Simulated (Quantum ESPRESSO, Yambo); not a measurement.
LiCl (Fm-3m), treated twice.

Symmetry: Fm-3m, No. 225, cubic system. Conventional cell: a = 5.143 Å, b = 5.143 Å, c = 5.143 Å, α = 90.00°, β = 90.00°, γ = 90.00°. Nearest to Li lie 6 Cl at 2.57 Å. Nearest to Cl lie 6 Li at 2.57 Å. Farther neighbours and most contacts between anions are not listed.

```
Li Cl
1.0
     0.00000    2.57150    2.57150
     2.57150    0.00000    2.57150
     2.57150    2.57150    0.00000
Li Cl
1 1
Direct
  0.00000 0.00000 0.00000
  0.50000 0.50000 0.50000
```

The cell and positions come from the Crystallography Open Database and are kept as given unless a step says otherwise.

The first (Yambo, G0W0 on PBE, norm-conserving files, 6×6×6 mesh, 168 bands, screening to 231.3 eV, Godby-Needs plasmon pole) moved the gap on the mesh from 6.28 eV to 9.03 eV.

Question: What gap does the second give (Yambo, one-shot COHSEX on PBE, norm-conserving files, 6×6×6 mesh, 168 bands, screening to 231.3 eV, static)?

10.74 eV, that is +1.71 eV from the first. The static limit lacks the factor Z and usually overshoots.

In the one-shot COHSEX run levels were corrected at 1 k point alone, so a gap called «on the mesh» is the least over those, and an edge elsewhere would be missed.

Wall times in the study that this comes from, which may hold more runs than are used here (PBE, LiCl, 2 atoms, cutoff 66 Ry), all on 4 MPI ranks of Arm Neoverse V1, shared host:

| program | run | k-mesh | bands | screening cutoff | frequencies | wall time |
| --- | --- | --- | --- | --- | --- | --- |
| Quantum ESPRESSO's pw.x | SCF | 8×8×8 | – | – | – | 3.4 s |
| Quantum ESPRESSO's pw.x | states at fixed density | 6×6×6 | 406 | – | – | 63 s |

Each time is that of one step. Some steps read the files of earlier runs, which need not all be listed here.

[Paths, hosts, dates, memory and timing lines, banners, echoed tables and standing remarks are left out of the program output.]

[Logs are printed without paths, hosts, clocks, repeated set-up lines and the standing remarks that a program may print on its own settings, such as how far it seeks lower states.]

[Runs of the session that timed out or met a known fault of the program may be left out.]

[Hosts, paths, dates, database ids (printed as entryN), source tags and the programs' standing remarks are cut or masked in the printed files.]

[This study's Quantum ESPRESSO runs used version 7.5.]
